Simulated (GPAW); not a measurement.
# AlP: convergence and level of theory in optics

How far do the settings move the optical read-outs of AlP? The cell comes from an older database entry, whose edges can differ from later determinations, mostly by under a per cent.

Program: GPAW 26.7.0. Level of theory: DFT, PBE, plane-wave PAW (GPAW data sets), scalar-relativistic, RPA, optical limit. Results are calculated unless marked as measured.

The database entry behind the starting cell differs from later determinations by our own check (0.1 to 0.3 % short, probably kX units), so it need not match the best structure at ambient conditions.

## 1. The starting structure

Symmetry: F-43m, No. 216, cubic system. The conventional cell has a = 5.451 Å, b = 5.451 Å, c = 5.451 Å, α = 90.00°, β = 90.00°, γ = 90.00°. P has 4 Al at 2.36 Å nearest. Nearest to Al lie 4 P at 2.36 Å. Farther neighbours are not listed.

As a file:

```xyz
2
Lattice="0.0000 2.7255 2.7255 2.7255 0.0000 2.7255 2.7255 2.7255 0.0000" Properties=species:S:1:pos:R:3 pbc="T T T"
P     4.0882    4.0882    4.0882
Al    0.0000    0.0000    0.0000
```

## 2. Bands for the response

At the fixed density, many empty bands are solved on the mesh of the response, since the spectrum sums over them.

This step: DFT, PBE, plane-wave PAW (GPAW data sets), scalar-relativistic, bands at fixed density (GPAW 26.7.0).

The input, nscf.py:

```python
from ase.dft.bandgap import bandgap
from gpaw import GPAW, FermiDirac

calc = GPAW('gs.gpw').fixed_density(kpts={'size': (13, 13, 13), 'gamma': True}, nbands=34, convergence={'bands': 28},
                                    occupations=FermiDirac(0.001), txt='nscf.txt')
print('gap (eV)', bandgap(calc, output=None)[0])
print('direct gap (eV)', bandgap(calc, direct=True, output=None)[0])
print('top band over the Fermi level (eV)', min(calc.get_eigenvalues(kpt=k)[27] for k in range(len(calc.get_ibz_k_points()))) - calc.get_fermi_level())
calc.write('full.gpw', mode='all')
```

Launch:

```sh
OMP_NUM_THREADS=1 python nscf.py
```

Numbers of over 12 decimals in the logs are rounded to 6 here.

Log:

```text
Diagonalizing LCAO Hamiltonian
Converting LCAO to pw mode
convergence criteria:
- Maximum integral of absolute [eigenst]ate change: 4e-08 eV^2 / valence electron
maximum number of iterations: 150

SCF iterations
|iter     |      energy | eigst |  dens |
|iter:   1||             | +3.66 |       |
|iter:   2||             | +1.95 |       |
|iter:   3||             | -0.01 |       |
[...]
|iter:   8||             | -6.26 |       |
|iter:   9||             | -7.03 |       |
|iter:  10||             | -7.62c|       |
SCF steps: 10
  __  _  _
 | _ |_)|_||  |
 |__||  | ||/\| - 26.7.0

Versions:
  Python: 3.12.14
  ASE:    3.29.0
  Numpy:  2.5.5
  Scipy:  1.18.1
  Libxc:  7.0.0

Input parameters:
  mode=PW(ecut=550.0),
  convergence={'bands': 28},
  gpts=array([21, 21, 21]),
  kpts=MonkhorstPack(size=(13, 13, 13), gamma=True),
  maxiter=150,
  nbands=34,
  occupations=Occupations(name='fermi-dirac', width=0.001, fixmagmom=False),
  parallel={},
  xc=XC(name='PBE')

--- standard output ---
gap (eV) 1.605242
direct gap (eV) 3.343339
top band over the Fermi level (eV) 29.688657
```

It took 68 s on 1 thread of Arm Neoverse V1, shared host; peak memory 0.21 GiB.

Read-outs, printed or worked out from the files:

* gap on the k-mesh: 1.605 eV
* direct gap on the mesh: 3.343 eV

## 3. Dielectric function, RPA

Transitions between filled and empty bands, summed over the zone, give the optical response, so mesh, band count and broadening shape it.

The induced potential is part of this response.

This step: DFT, PBE, plane-wave PAW (GPAW data sets), scalar-relativistic, RPA, optical limit (GPAW 26.7.0).

The input, df.py:

```python
from gpaw.response.df import DielectricFunction

df = DielectricFunction('full.gpw', frequencies={'type': 'nonlinear', 'domega0': 0.03, 'omega2': 8},
                        ecut=70,
                        eta=0.12,
                        nbands=28,
                        txt='df.txt')
for direction in ['x']:
    df.get_dielectric_function(xc='RPA', direction=direction, filename=f'df_{direction}.csv')
```

Launch:

```sh
OMP_NUM_THREADS=1 python df.py
```

Log:

```text
Using integrator: PointIntegrator
NonLinearFrequencyDescriptor(from 0.000 to 47.973 eV, 460 points)
Nonperiodic BCs:  [False False False]
Using integrator: PointIntegrator
NonLinearFrequencyDescriptor(from 0.000 to 47.973 eV, 460 points)
Nonperiodic BCs:  [False False False]

Calculating chi0 body with:
    Ground state adapter containing:
    Number of spins: 1
    Number of kpoints: 2197
    Number of irreducible kpoints: 84
    Number of completely occupied states: 4
    Number of partially occupied states: 4

    Linear response parametrization:
    q_c: [0.0, 0.0, 0.0]
[...]
Calculating chi0 optical extensions with:
    Ground state adapter containing:
    Number of spins: 1
    Number of kpoints: 2197
    Number of irreducible kpoints: 84
    Number of completely occupied states: 4
    Number of partially occupied states: 4

    Linear response parametrization:
    Number of frequency points: 460
    Planewave cutoff: 70.0
    Number of bands: 28
    Number of planewaves: 59
    Broadening (eta): 0.12
Integrating chi0 head and wings.

Symmetries of q_c:
    Direct symmetries (Uq -> q): 24
    Indirect symmetries (TUq -> q): 24
In total 48 allowed symmetries.

84 groups of equivalent kpoints. 96.176604% reduction.

Integral kind: spectral function wings
```

Run time: 7.7 s. Hardware: 1 thread; peak memory 0.27 GiB.

Numbers from this step:

| Item | Value |
| --- | --- |
| electronic dielectric constant ε∞, mean over x, y and z (by symmetry where fewer were run) | 7.463 |
| main peak of Im epsilon, first axis | 4.628 eV |

Values under the direct gap are tails of Lorentzian lines. Im ε, E ∥ x against photon energy; read off at these points:

```
photon energy (eV)  Im ε, E ∥ x
              0.00            0
              0.50       0.0317
              1.00       0.0681
              1.50        0.116
              2.00        0.190
              2.50        0.326
              3.00        0.668
              3.50         2.77
              4.00         12.2
              4.50         21.2
              4.61         23.5
              5.00         15.1
              5.50         12.1
              6.00         7.74
              6.50         6.90
              7.00         5.07
              7.50         4.52
              8.00         2.85
              8.50         3.06
              9.00         2.56
              9.50         1.96
             10.00         1.69
             10.50         1.37
             11.00         1.45
             11.50        0.771
             12.00        0.821
             12.50        0.603
             13.00        0.687
             13.50        0.429
```

The Im ε, E ∥ x has its highest peak at 4.61 eV. 

## 4. ALDA kernel with scissors of 2 eV

ALDA on top of RPA lets exchange and correlation respond too.

This step: DFT, PBE, plane-wave PAW (GPAW data sets), scalar-relativistic, linear-response TDDFT with the ALDA kernel, optical limit (GPAW 26.7.0).

df.py: that of step 3 with these lines changed.

```diff
@@ -6,4 +6,5 @@
                         nbands=28,
+                        eshift=2,
                         txt='df.txt')
 for direction in ['x']:
-    df.get_dielectric_function(xc='RPA', direction=direction, filename=f'df_{direction}.csv')
+    df.get_dielectric_function(xc='ALDA', direction=direction, filename=f'df_{direction}.csv')
```

Launch:

```sh
OMP_NUM_THREADS=1 python df.py
```

Log:

```text
Using integrator: PointIntegrator
NonLinearFrequencyDescriptor(from 0.000 to 47.973 eV, 460 points)
Nonperiodic BCs:  [False False False]
Using integrator: PointIntegrator
NonLinearFrequencyDescriptor(from 0.000 to 47.973 eV, 460 points)
Nonperiodic BCs:  [False False False]

Calculating chi0 body with:
    Ground state adapter containing:
    Number of spins: 1
    Number of kpoints: 2197
    Number of irreducible kpoints: 84
    Number of completely occupied states: 4
    Number of partially occupied states: 4

    Linear response parametrization:
    q_c: [0.0, 0.0, 0.0]
[...]
Calculating chi0 optical extensions with:
    Ground state adapter containing:
    Number of spins: 1
    Number of kpoints: 2197
    Number of irreducible kpoints: 84
    Number of completely occupied states: 4
    Number of partially occupied states: 4

    Linear response parametrization:
    Number of frequency points: 460
    Planewave cutoff: 70.0
    Number of bands: 28
    Number of planewaves: 59
    Broadening (eta): 0.12
Integrating chi0 head and wings.

Symmetries of q_c:
    Direct symmetries (Uq -> q): 24
    Indirect symmetries (TUq -> q): 24
In total 48 allowed symmetries.

84 groups of equivalent kpoints. 96.176604% reduction.

Integral kind: spectral function wings
```

Elapsed: 9 s, on 1 thread; peak memory 0.47 GiB.

Read-outs, printed or worked out from the files:

* electronic dielectric constant ε∞, mean over x, y and z (by symmetry where fewer were run): 6.030
* main peak of Im epsilon, first axis: 6.596 eV

The runs together. The Im ε by photon energy; read off at these points:

```
photon energy (eV)  base run  ALDA kernel with scissors of 2 eV
              0.00         0                                  0
              0.50    0.0317                             0.0121
              1.00    0.0681                             0.0250
              1.50     0.116                             0.0397
              2.00     0.190                             0.0576
              2.50     0.326                             0.0807
              3.00     0.668                              0.113
              3.50      2.77                              0.161
              4.00      12.2                              0.240
              4.50      21.2                              0.392
              4.61      23.5                              0.446
              5.00      15.1                              0.790
              5.50      12.1                               3.33
              6.00      7.74                               14.8
              6.50      6.90                               24.5
              6.60      6.79                               26.0
              7.00      5.07                               15.6
              7.50      4.52                               12.5
              8.00      2.85                               7.89
              8.50      3.06                               7.10
              9.00      2.56                               5.06
              9.50      1.96                               4.41
             10.00      1.69                               2.88
             10.50      1.37                               3.10
             11.00      1.45                               2.60
             11.50     0.771                               1.90
             12.00     0.821                               1.66
             12.50     0.603                               1.31
             13.00     0.687                               1.38
             13.50     0.429                              0.727
```

ε∞ goes from 7.46 to 6.03 and the main peak goes from 4.63 to 6.60 eV, at about the same cost with the bands' step included (this step alone took 9 s, against 7.7 s). Kernel and scissors change together here, so their effects are mixed.

## 5. Summary of results

```yaml
electronic_dielectric_constant_eps_infinity_mean_over_x_y_and_z_by_symmetry_where_fewer_were_run_rpa: 7.46
main_peak_of_im_epsilon_first_axis: 4.63 eV
```

In words: ε∞ moves in “ALDA kernel with scissors of 2 eV” (-19 %). On the mesh the gap is 1.61 eV and the least direct gap 3.34 eV, so on this mesh the band edges lie at different points. In the base spectrum excitons and phonon-assisted transitions are missing; PBE gaps are as a rule too small, which pulls the onset down and ε∞ up. The sum runs over mesh points, so small or evenly spaced maxima can still be ripples of the mesh.

[Machine, clock and banner lines and Python warnings are left out of the logs.]

[Logs are printed without paths, hosts, clocks, repeated set-up lines and the standing remarks that a program may print on its own settings, such as how far it seeks lower states.]

[Hosts, paths, dates, database ids (printed as entryN), source tags and the programs' standing remarks are cut or masked in the printed files.]
